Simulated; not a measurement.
# AlH3 (R-3c): V_Al, q = +1

Aim: the structure, spin and electronic states of V_Al in AlH3 (R-3c) with charge +1. The model is a cell of 64 host atoms with 1 Al taken out.

Calculated with an electronic-structure code; plane-wave PAW DFT, PBEsol; relaxation and single points of a defect supercell at fixed charge in a uniform background.

**1. The starting structure**

The cell holds 63 atoms: 15 Al and 48 H. Its edges and angles: a = 9.317 Å, b = 9.317 Å, c = 9.317 Å, α = 55.6°, β = 55.6°, γ = 55.6°. It derives from AlH3 (space group R-3c). Nearest the centre at fractional (0.500, 0.500, 0.500): H23 at 1.72 Å, H28 at 1.72 Å, H38 at 1.72 Å, H13 at 1.72 Å, H56 at 1.72 Å, H43 at 1.72 Å, H39 at 3.09 Å, H21 at 3.09 Å. The cell carries charge +1.

As a file:

```xyz
63
Lattice="4.3455 2.5088 7.8505 -4.3455 2.5088 7.8505 0.0000 -5.0177 7.8505" Properties=species:S:1:pos:R:3 pbc="T T T"
Al    0.0000    0.0000    5.8878
Al    0.0000    0.0000    0.0000
H    -0.7552    1.2008    4.9065
H     1.4175    0.0536    4.9065
H     0.6623    1.2544    6.8691
H    -1.4175   -0.0536    6.8691
H     0.7552   -1.2008    6.8691
H    -0.6623   -1.2544    4.9065
Al    0.0000   -2.5088    9.8131
Al    0.0000   -2.5088    3.9252
H    -0.7552   -1.3081    8.8318
H     1.4175   -2.4552    8.8318
H     0.6623   -1.2544   10.7944
H    -1.4175   -2.5625   10.7944
H     0.7552   -3.7096   10.7944
H    -0.6623   -3.7633    8.8318
Al   -2.1727    1.2544    9.8131
Al   -2.1727    1.2544    3.9252
H    -2.9279    2.4552    8.8318
H    -0.7552    1.3081    8.8318
H    -1.5104    2.5088   10.7944
H    -3.5902    1.2008   10.7944
H    -1.4175    0.0536   10.7944
H    -2.8350    0.0000    8.8318
Al   -2.1727   -1.2544   13.7383
Al   -2.1727   -1.2544    7.8505
H    -2.9279   -0.0536   12.7570
H    -0.7552   -1.2008   12.7570
H    -1.5104    0.0000   14.7196
H    -3.5902   -1.3081   14.7196
H    -1.4175   -2.4552   14.7196
H    -2.8350   -2.5088   12.7570
Al    2.1727    1.2544    9.8131
Al    2.1727    1.2544    3.9252
H     1.4175    2.4552    8.8318
H     3.5902    1.3081    8.8318
H     2.8350    2.5088   10.7944
H     0.7552    1.2008   10.7944
H     2.9279    0.0536   10.7944
H     1.5104    0.0000    8.8318
Al    2.1727   -1.2544   13.7383
Al    2.1727   -1.2544    7.8505
H     1.4175   -0.0536   12.7570
H     3.5902   -1.2008   12.7570
H     2.8350    0.0000   14.7196
H     0.7552   -1.3081   14.7196
H     2.9279   -2.4552   14.7196
H     1.5104   -2.5088   12.7570
Al    0.0000    2.5088   13.7383
Al    0.0000    2.5088    7.8505
H    -0.7552    3.7096   12.7570
H     1.4175    2.5625   12.7570
H     0.6623    3.7633   14.7196
H    -1.4175    2.4552   14.7196
H     0.7552    1.3081   14.7196
H    -0.6623    1.2544   12.7570
Al    0.0000    0.0000   17.6635
H    -0.7552    1.2008   16.6822
H     1.4175    0.0536   16.6822
H     0.6623    1.2544   18.6448
H    -1.4175   -0.0536   18.6448
H     0.7552   -1.2008   18.6448
H    -0.6623   -1.2544   16.6822
```

The host's dielectric constants go in as inputs: (4.97, 4.97, 5.17) for the electrons alone, (11.61, 11.61, 14.44) with the ions, computed on the host (DFPT, PBEsol).

The cell's shortest repeat is 8.7 Å.

**2. Relaxing the atoms, PBEsol**

Each atom starts 0.05 Å or so off its site in a random direction: a symmetric start keeps its symmetry, and would miss off-centre moves and Jahn–Teller distortions. Forces are taken at the zone centre alone. The cell holds 1 electron fewer than the neutral one, with a uniform background that keeps it neutral on the whole.

Contents of qp1.relax/input.yaml:

```yaml
crystal:
  lattice:
    - [2.17272665, 1.25442433, 3.92522727]
    - [-2.17272665, 1.25442433, 3.92522727]
    - [0.0, -2.50884862, 3.92522728]
  atoms:
    - { symbol: Al, position: [0.5, 0.5, 0.5] }
    - { symbol: Al, position: [0.0, 0.0, 0.0] }
    - { symbol: H, position: [0.40241194, 0.75, 0.09758806] }
    - { symbol: H, position: [0.75, 0.09758806, 0.40241194] }
    - { symbol: H, position: [0.90241194, 0.59758806, 0.25] }
    - { symbol: H, position: [0.25, 0.90241194, 0.59758806] }
    - { symbol: H, position: [0.59758806, 0.25, 0.90241194] }
    - { symbol: H, position: [0.09758806, 0.40241194, 0.75] }
  supercell: [2, 2, 2]
  defects: [{ vacancy: 57 }]
total_charge: 1
basis:
  ecutwfc: 420
  xc_grid: 2
hamiltonian:
  xc: pbesol
kpoints:
  mp_grid: { grid: [1, 1, 1] }
scf:
  occupations: { method: fixed }
  max_iter: 100
output:
  forces: true
  charged_corrections:
    epsilon: [4.97, 4.97, 5.17]
    static_epsilon: [11.61, 11.61, 14.44]
relax:
  f_tol: 0.01
  max_steps: 80
  random_displacement: { amplitude: 0.05, seed: 2645 }
checkpoint:
  write: "../qp1.relax.run"
  compress: false
  write_wavefunctions: true
  write_every: 100000
```

On the command line:

```
> dft run input.yaml --threads 2 --pin off --max-ram 3768MiB --backend cpu --events-out ev --progress --plain --runs-dir out
```

Numbers of over 12 decimals in the logs are rounded to 6 here.

Log:

```text
[... repeated set-up lines and file paths are left out, and long positions are rounded to six places ...]
Engine: dft, aarch64-unknown-linux-gnu
Pseudopotentials: kind: paw
Pseudopotential: Al, paw, valence charge 3, recommended cutoff 420 eV (normal), Al.paw
Pseudopotential: H, paw, valence charge 1, recommended cutoff 420 eV (normal), H.paw
Functional definition: PBEsol
  exchange = pbesol_x
  correlation = pbesol_c
Crystal: 63 atoms, lattice volume = 513.518 Å³
Basis set: ecut = 420 eV, 10017 PW (Γ), exchange–correlation on 128×128×128 points (8 copies of the dense FFT grid, shifted against one another)
Bands: 109, of which v1, the nominal top of the filled ones, is band 46 counted from 1 (45 counted from 0)
Symmetry: 1 space group operations
k-points: 1
Non-local potential: Al, projectors of the file, l = 0: 2, l = 1: 2, l = 2: 1
Non-local potential: H, projectors of the file, l = 0: 2, l = 1: 1
PAW form: soft (Blöchl's): semilocal exchange-correlation on the pseudo side does not see the compensation charge
PAW frozen core: Al, regenerated for the run's functional, and the local potential with it (the file was generated under x = pbe(κ = 0.804, μ = 0.219515), c = pbe(β = 0.066725))
PAW one-centre angular grid: Al, 110 points (default); XC on 64 Gauss nodes
PAW one-centre angular grid: H, 110 points (default); XC on 64 Gauss nodes
Initial density: superposition of atomic densities (neutral atoms scaled as one to the charged cell's electrons: chi_scale 0, normalization atom), corrected by the library's trained network
Initial wavefunctions: pseudopotential atomic-orbital guess
Functional: x = pbesol(κ = 0.804, μ = 0.123457), c = pbesol(β = 0.046)
SCF iter   1: F=—  HF=-8612.354555 eV  |F-HF|=—  |Δ(HF+E_count)|=         —  Δρ=1.93e-2  dr2=5.66e0  ethr=1.77e-3  ⟨swp⟩=5.0  Hψ=360  notcnv=0  defer=61
preconditioner: auto → Resta (q_TF=auto, 2.048 Å⁻¹)  ε∞=2.9  [insulator: Δε(μ)=0.363 eV  Ē_g=11.401 eV  n_scr=70 (ndim 8)  ℏωp=15.7 eV  f_vac=0.000  ε∞_Penn≈2.9]
SCF iter   2: F=—  HF=-8610.954467 eV  |F-HF|=—  |Δ(HF+E_count)|=    1.40e0  Δρ=8.25e-3  dr2=6.88e-1  ethr=1.77e-3  ⟨swp⟩=2.0  Hψ=125  notcnv=0  defer=61
SCF iter   3: F=—  HF=-8611.030913 eV  |F-HF|=—  |Δ(HF+E_count)|=   7.64e-2  Δρ=1.31e-2  dr2=2.10e0  ethr=7.48e-4  ⟨swp⟩=2.0  Hψ=118  notcnv=0  defer=61  recentre
SCF iter   4: F=—  HF=-8610.867502 eV  |F-HF|=—  |Δ(HF+E_count)|=   1.63e-1  Δρ=3.34e-3  dr2=7.86e-2  ethr=7.48e-4  ⟨swp⟩=2.0  Hψ=63  notcnv=0  defer=55
SCF iter   5: F=—  HF=-8610.873558 eV  |F-HF|=—  |Δ(HF+E_count)|=   6.06e-3  Δρ=4.12e-3  dr2=2.14e-1  ethr=8.54e-5  ⟨swp⟩=2.0  Hψ=80  notcnv=0  defer=61  recentre
SCF iter   6: F=—  HF=-8610.858360 eV  |F-HF|=—  |Δ(HF+E_count)|=   1.52e-2  Δρ=1.31e-3  dr2=2.21e-2  ethr=8.54e-5  ⟨swp⟩=2.0  Hψ=63  notcnv=0  defer=55
SCF iter   7: F=—  HF=-8610.856857 eV  |F-HF|=—  |Δ(HF+E_count)|=   1.50e-3  Δρ=8.10e-4  dr2=6.77e-3  ethr=2.40e-5  ⟨swp⟩=2.0  Hψ=57  notcnv=0  defer=56
SCF iter   8: F=—  HF=-8610.856607 eV  |F-HF|=—  |Δ(HF+E_count)|=   2.50e-4  Δρ=4.33e-4  dr2=1.27e-3  ethr=7.35e-6  ⟨swp⟩=1.0  Hψ=55  notcnv=0  defer=55
SCF iter   9: F=—  HF=-8610.856788 eV  |F-HF|=—  |Δ(HF+E_count)|=   1.82e-4  Δρ=1.65e-4  dr2=2.43e-4  ethr=1.38e-6  ⟨swp⟩=1.0  Hψ=109  notcnv=0  defer=55
SCF iter  10: F=—  HF=-8610.856794 eV  |F-HF|=—  |Δ(HF+E_count)|=   5.95e-6  Δρ=5.26e-5  dr2=1.74e-5  ethr=2.64e-7  ⟨swp⟩=1.0  Hψ=55  notcnv=0  defer=55
SCF iter  11: F=—  HF=-8610.856800 eV  |F-HF|=—  |Δ(HF+E_count)|=   5.41e-6  Δρ=1.67e-5  dr2=2.69e-6  ethr=1.89e-8  ⟨swp⟩=2.0  Hψ=101  notcnv=0  defer=55
SCF iter  12: F=-8610.856799 eV  HF=-8610.856800 eV  |F-HF|=6.47e-7  |Δ(HF+E_count)|=   9.24e-8  Δρ=9.00e-6  dr2=9.02e-7  ethr=2.72e-9  ⟨swp⟩=3.0  Hψ=200  notcnv=0
SCF 1 converged in 12 iterations: F = -8610.856799 eV  dr2 = 9.02e-7
  greatest PAW one-centre occupation: 0.397 electrons in one spin orbital (limit 2), on the Al atom at site 48 (counted from 0), in its partial waves of l = 0
relax step   1: F+E_penalty+E_count = -8610.85679912 eV  Δ(F+E_penalty+E_count) = +0.000e0 eV  max|allowed force component| = 8.411e-1 eV/Å  Δτ_max = 0.0000 Å  (12 SCF iters, dr2 threshold 2.50e-6 eV, accepted)
[... the SCF cycles and remarks between the steps are left out from here to the last step ...]
relax step   2: F+E_penalty+E_count = -8612.09984493 eV  Δ(F+E_penalty+E_count) = -1.243e0 eV  max|allowed force component| = 5.652e-1 eV/Å  Δτ_max = 0.1962 Å  (8 SCF iters, dr2 threshold 4.42e-5 eV, accepted)
relax step   3: F+E_penalty+E_count = -8612.94002698 eV  Δ(F+E_penalty+E_count) = -8.402e-1 eV  max|allowed force component| = 5.162e-1 eV/Å  Δτ_max = 0.1957 Å  (7 SCF iters, dr2 threshold 2.00e-5 eV, accepted)
relax step   4: F+E_penalty+E_count = -8613.58699555 eV  Δ(F+E_penalty+E_count) = -6.470e-1 eV  max|allowed force component| = 4.128e-1 eV/Å  Δτ_max = 0.1906 Å  (6 SCF iters, dr2 threshold 1.00e-4 eV, accepted)
relax step   5: F+E_penalty+E_count = -8614.08877448 eV  Δ(F+E_penalty+E_count) = -5.018e-1 eV  max|allowed force component| = 2.907e-1 eV/Å  Δτ_max = 0.1940 Å  (5 SCF iters, dr2 threshold 1.00e-4 eV, accepted)
relax step   6: F+E_penalty+E_count = -8614.37215385 eV  Δ(F+E_penalty+E_count) = -2.834e-1 eV  max|allowed force component| = 3.240e-1 eV/Å  Δτ_max = 0.1951 Å  (5 SCF iters, dr2 threshold 4.19e-5 eV, accepted)
relax step   7: F+E_penalty+E_count = -8614.77229393 eV  Δ(F+E_penalty+E_count) = -4.001e-1 eV  max|allowed force component| = 9.308e-1 eV/Å  Δτ_max = 0.1953 Å  (5 SCF iters, dr2 threshold 5.21e-5 eV, accepted)
relax step   8: F+E_penalty+E_count = -8615.55920011 eV  Δ(F+E_penalty+E_count) = -7.869e-1 eV  max|allowed force component| = 1.534e0 eV/Å  Δτ_max = 0.1949 Å  (5 SCF iters, dr2 threshold 1.00e-4 eV, accepted)
relax step   9: F+E_penalty+E_count = -8616.37987519 eV  Δ(F+E_penalty+E_count) = -8.207e-1 eV  max|allowed force component| = 1.449e0 eV/Å  Δτ_max = 0.1949 Å  (5 SCF iters, dr2 threshold 1.00e-4 eV, accepted)
relax step  10: F+E_penalty+E_count = -8617.18434946 eV  Δ(F+E_penalty+E_count) = -8.045e-1 eV  max|allowed force component| = 1.024e0 eV/Å  Δτ_max = 0.1951 Å  (4 SCF iters, dr2 threshold 1.00e-4 eV, accepted)
relax step  11: F+E_penalty+E_count = -8617.76562675 eV  Δ(F+E_penalty+E_count) = -5.813e-1 eV  max|allowed force component| = 5.782e-1 eV/Å  Δτ_max = 0.1948 Å  (4 SCF iters, dr2 threshold 1.00e-4 eV, accepted)
relax step  12: F+E_penalty+E_count = -8618.20279635 eV  Δ(F+E_penalty+E_count) = -4.372e-1 eV  max|allowed force component| = 5.513e-1 eV/Å  Δτ_max = 0.1917 Å  (4 SCF iters, dr2 threshold 1.00e-4 eV, accepted)
relax step  13: F+E_penalty+E_count = -8618.47510803 eV  Δ(F+E_penalty+E_count) = -2.723e-1 eV  max|allowed force component| = 3.623e-1 eV/Å  Δτ_max = 0.1999 Å  (4 SCF iters, dr2 threshold 9.70e-5 eV, accepted)
relax step  14: F+E_penalty+E_count = -8618.62441269 eV  Δ(F+E_penalty+E_count) = -1.493e-1 eV  max|allowed force component| = 2.249e-1 eV/Å  Δτ_max = 0.1958 Å  (5 SCF iters, dr2 threshold 5.67e-5 eV, accepted)
relax step  15: F+E_penalty+E_count = -8618.69766800 eV  Δ(F+E_penalty+E_count) = -7.326e-2 eV  max|allowed force component| = 2.718e-1 eV/Å  Δτ_max = 0.1956 Å  (5 SCF iters, dr2 threshold 1.95e-5 eV, accepted)
relax step  16: F+E_penalty+E_count = -8618.77584802 eV  Δ(F+E_penalty+E_count) = -7.818e-2 eV  max|allowed force component| = 2.373e-1 eV/Å  Δτ_max = 0.1965 Å  (5 SCF iters, dr2 threshold 2.85e-5 eV, accepted)
relax step  17: F+E_penalty+E_count = -8618.84976749 eV  Δ(F+E_penalty+E_count) = -7.392e-2 eV  max|allowed force component| = 4.126e-1 eV/Å  Δτ_max = 0.1953 Å  (5 SCF iters, dr2 threshold 4.29e-5 eV, accepted)
relax step  18: F+E_penalty+E_count = -8618.91121935 eV  Δ(F+E_penalty+E_count) = -6.145e-2 eV  max|allowed force component| = 6.969e-1 eV/Å  Δτ_max = 0.1966 Å  (4 SCF iters, dr2 threshold 1.00e-4 eV, accepted)
relax step  19: F+E_penalty+E_count = -8618.94989781 eV  Δ(F+E_penalty+E_count) = -3.868e-2 eV  max|allowed force component| = 9.492e-1 eV/Å  Δτ_max = 0.1959 Å  (4 SCF iters, dr2 threshold 1.00e-4 eV, accepted)
relax step  20: F+E_penalty+E_count = -8618.99063154 eV  Δ(F+E_penalty+E_count) = -4.073e-2 eV  max|allowed force component| = 1.733e-1 eV/Å  Δτ_max = 0.2000 Å  (4 SCF iters, dr2 threshold 1.00e-4 eV, accepted)
relax step  21: F+E_penalty+E_count = -8618.72027136 eV  Δ(F+E_penalty+E_count) = +2.704e-1 eV  max|allowed force component| = 7.766e-1 eV/Å  Δτ_max = 0.1832 Å  (6 SCF iters, dr2 threshold 1.88e-6 eV, rejected (line search))
relax step  22: F+E_penalty+E_count = -8619.01244265 eV  Δ(F+E_penalty+E_count) = -2.181e-2 eV  max|allowed force component| = 2.284e-1 eV/Å  Δτ_max = 0.0894 Å  (7 SCF iters, accepted)
relax step  23: F+E_penalty+E_count = -8619.01795887 eV  Δ(F+E_penalty+E_count) = -5.516e-3 eV  max|allowed force component| = 1.441e-1 eV/Å  Δτ_max = 0.0970 Å  (5 SCF iters, dr2 threshold 3.26e-6 eV, accepted)
relax step  24: F+E_penalty+E_count = -8619.02041783 eV  Δ(F+E_penalty+E_count) = -2.459e-3 eV  max|allowed force component| = 6.274e-2 eV/Å  Δτ_max = 0.0688 Å  (4 SCF iters, dr2 threshold 8.27e-6 eV, accepted)
relax step  25: F+E_penalty+E_count = -8618.99572138 eV  Δ(F+E_penalty+E_count) = +2.470e-2 eV  max|allowed force component| = 1.973e-1 eV/Å  Δτ_max = 0.0634 Å  (5 SCF iters, dr2 threshold 7.46e-7 eV, rejected (line search))
relax step  26: F+E_penalty+E_count = -8619.02132326 eV  Δ(F+E_penalty+E_count) = -9.054e-4 eV  max|allowed force component| = 1.403e-2 eV/Å  Δτ_max = 0.0233 Å  (6 SCF iters, accepted)
SCF iter   1: F=—  HF=-8619.021290 eV  |F-HF|=—  |Δ(HF+E_count)|=         —  Δρ=3.64e-4  dr2=3.72e-4  ethr=3.80e-6  ⟨swp⟩=4.0  Hψ=199  notcnv=0  defer=61
SCF iter   2: F=—  HF=-8619.021220 eV  |F-HF|=—  |Δ(HF+E_count)|=   6.99e-5  Δρ=1.80e-4  dr2=8.88e-5  ethr=4.05e-7  ⟨swp⟩=1.0  Hψ=117  notcnv=0  defer=56
SCF iter   3: F=—  HF=-8619.021375 eV  |F-HF|=—  |Δ(HF+E_count)|=   1.54e-4  Δρ=9.79e-6  dr2=4.17e-7  ethr=9.65e-8  ⟨swp⟩=2.0  Hψ=98  notcnv=0  defer=56
SCF iter   4: F=-8619.021375 eV  HF=-8619.021375 eV  |F-HF|=1.77e-8  |Δ(HF+E_count)|=   9.28e-8  Δρ=1.81e-6  dr2=2.65e-8  ethr=1.09e-10  ⟨swp⟩=4.0  Hψ=251  notcnv=0
SCF 27 converged in 4 iterations: F = -8619.021375 eV  dr2 = 2.65e-8
relax step  27: F+E_penalty+E_count = -8619.02137503 eV  Δ(F+E_penalty+E_count) = -5.177e-5 eV  max|allowed force component| = 4.106e-3 eV/Å  Δτ_max = 0.0092 Å  (4 SCF iters, accepted)
NSCF: frozen V_eff on 1 k-points
the band table was solved once a step of the walk had ended and its energy, with any forces and stress, was formed, with the checks that follow a solve (765 applications of the Hamiltonian). They found nothing against the state; [...]
SCF converged after 4 iterations
Free energy (F): -8619.021375 eV
Harris-Foulkes:  -8619.021375 eV  (|F-HF|=1.77e-8)
Internal energy: -8619.021375 eV  (E = F + TS)
E sigma→0 (E₀):  -8619.021375 eV
Fermi energy:    1.484149 eV
--- Per-component energies (eV) ---
  E_band       = -188.153694
  E_kinetic    = 1004.685825
  E_local      = -733.459468  (includes V_loc(G=0)·N_el)
  E_nonlocal   = 211.924277
  E_hartree    = 196.240266
  E_xc         = -1007.872972
  E_vxc        = -981.520354  (∫ρ·V_xc dr)
  E_paw        = -6842.482270  (= ΣΔE_a)
  E_vpaw       = -82.205901  (= ΣTr[D̂ρ^β])
  E_aug_tail   = -0.059398  (compensation charges beyond the density's cutoff)
  E_ewald      = -1448.284720
  E_core_change = 0.287085  (= ΣΔE_core)
  E_smearing   = -0.000000  (= −TS)
  E_closure    = -0.000000  (closes the sum)
  E_deformation_potential = 10.170737  (in the stress; not in F)
  Σ components = -8619.021375   (vs F -8619.021375, Δ=0.00e0)
--- Forces (eV/Å), atoms counted from 1 ---
  atom   1  Al     0.00029427    -0.00067693    -0.00087464
  atom   2  Al     0.00053487     0.00178184     0.00410699
  [... 10 atoms left out ...]
  atom  13  H      0.00188394     0.00109010    -0.00327548
  atom  14  H     -0.00038744    -0.00058135    -0.00079288
  [... 6 atoms left out ...]
  atom  21  H     -0.00037326    -0.00014579    -0.00056530
  [... 1 atom left out ...]
  atom  23  H     -0.00012028     0.00050931    -0.00187414
  [... 3 atoms left out ...]
  atom  27  H     -0.00057957     0.00020681     0.00139044
  atom  28  H     -0.00029381    -0.00151394     0.00039355
  [... 9 atoms left out ...]
  atom  38  H     -0.00164175    -0.00061992     0.00066278
  atom  39  H     -0.00076148    -0.00002738    -0.00047098
  [... 3 atoms left out ...]
  atom  43  H      0.00201454     0.00122031    -0.00048891
  [... 12 atoms left out ...]
  atom  56  H      0.00046477     0.00063901    -0.00008332
  [... 7 atoms left out ...]
  max |Σ_I F_I| component: 5.66e-5 eV/Å
--- Charged-cell corrections in eV (Makov–Payne, q = +1.000 e, ε = [11.610, 11.610, 14.440]) ---
  F (periodic)     = -8619.021375  (uncorrected; the corrections below are reported, never added to it)
  E_corr1          = +0.207983  (monopole, q²α_M/2ε̄L, of the cell on which ε is isotropic)
  F Makov-Payne    = -8618.813392  (F + E_corr1; no measured alignment; for a localised charge, not one spread in a band: unchecked)
  no potential alignment in this run, which stands beside a crystal: run the host's input off dft write-host-input, and read the two finished runs by dft place-levels (neither reads a slab, a wire or a sheet, whose cell leaves a vacuum)
--- Band table (eV) ---
  k-point 0: bands = ["-7.8013", "-6.1454", "-5.8580", "-5.4755", [... 101 left out ...] "12.4994", "12.7288", "12.7595", "12.8800"]
--- Relaxed structure (27 steps of the walk, 25 accepted, 0 SCFs on fresh bases) ---
  F+E_penalty+E_count = -8619.02137503 eV   max|allowed force component| = 4.106e-3 eV/Å
  atoms:
    - { symbol: Al, position: [0.252136, 0.248443, 0.247023] }
    - { symbol: Al, position: [0.005241, -0.034120, -0.004647] }
    [... 10 atoms left out ...]
    - { symbol: H, position: [0.355127, 0.647787, 0.427263] }
    - { symbol: H, position: [0.127861, 0.442338, 0.798511] }
    [... 6 atoms left out ...]
    - { symbol: H, position: [0.453070, 0.796564, 0.119397] }
    [... 1 atom left out ...]
    - { symbol: H, position: [0.284881, 0.598419, 0.471316] }
    [... 3 atoms left out ...]
    - { symbol: H, position: [0.207945, 0.870822, 0.542739] }
    - { symbol: H, position: [0.388529, 0.530198, 0.714600] }
    [... 9 atoms left out ...]
    - { symbol: H, position: [0.737471, 0.352117, 0.519395] }
    - { symbol: H, position: [0.803294, 0.130572, 0.440453] }
    [... 3 atoms left out ...]
    - { symbol: H, position: [0.648690, 0.426654, 0.563333] }
    [... 12 atoms left out ...]
    - { symbol: H, position: [0.536442, 0.711893, 0.372804] }
    [... 7 atoms left out ...]
```

Run time: 60 s. Hardware: 2 threads of Arm Neoverse V1, shared host; peak memory 0.53 GiB; 1.9 min of CPU time.

Relaxation path (22 of 27):

```csv
step,energy less that of the first step (eV),largest force component (eV/Å)
1,0.0000,0.8411
2,-1.2430,0.5652
3,-2.0832,0.5162
5,-3.2320,0.2907
6,-3.5154,0.3240
7,-3.9155,0.9308
8,-4.7024,1.5336
10,-6.3275,1.0237
11,-6.9088,0.5782
12,-7.3460,0.5513
13,-7.6183,0.3623
15,-7.8409,0.2718
16,-7.9190,0.2373
17,-7.9930,0.4126
18,-8.0544,0.6969
20,-8.1338,0.1733
21,-7.8635,0.7766
22,-8.1556,0.2284
23,-8.1612,0.1441
25,-8.1389,0.1973
26,-8.1645,0.0140
27,-8.1646,0.0041
```

Relaxation steps 21, 25 were tried and not accepted.

The atoms that moved most (Å, from the sites as typed, ahead of the random displacement, the mean shift of all atoms taken out):

```csv
atom,dx,dy,dz,length
H13,-1.938,1.623,0.433,2.565
H38,0.916,-1.077,1.836,2.317
H43,-0.456,-0.078,0.107,0.475
Al33,0.328,0.035,-0.248,0.412
Al9,-0.120,-0.269,-0.219,0.367
H36,0.290,-0.097,-0.162,0.346
Al2,0.167,-0.052,-0.264,0.317
H16,-0.100,-0.176,-0.217,0.296
```

The largest force component ends at 0.0041 eV/Å, within the tolerance of 0.01 eV/Å. The energy fell by 8.16 eV, counted from the randomly displaced start.

Neighbours of the ideal centre at the end:

| atom | distance (Å) |
| --- | --- |
| H13 | 1.434 |
| H43 | 1.460 |
| H56 | 1.754 |
| H28 | 1.765 |
| H23 | 1.784 |
| H38 | 1.885 |
| Al25 | 3.013 |
| H52 | 3.029 |
| H27 | 3.034 |
| H48 | 3.040 |
| Al49 | 3.044 |
| H39 | 3.088 |

Among the atoms that came to bonding distance: H23–H13 0.79 Å (from 2.46); H38–H43 0.79 Å (from 2.42).

[end of part 1 of 2]

[Logs are printed without paths, hosts, clocks, repeated set-up lines and the standing remarks that a program may print on its own settings, such as how far it seeks lower states.]

[Hosts, paths, dates, database ids (printed as entryN), source tags and the programs' standing remarks are cut or masked in the printed files.]

[A defect's name tells the site on which it was built; relaxed atoms can leave that site.]

[For some hosts the program warned that the k-mesh of the response run may be too coarse for force constants and the static dielectric constant; such warnings are not shown here.]
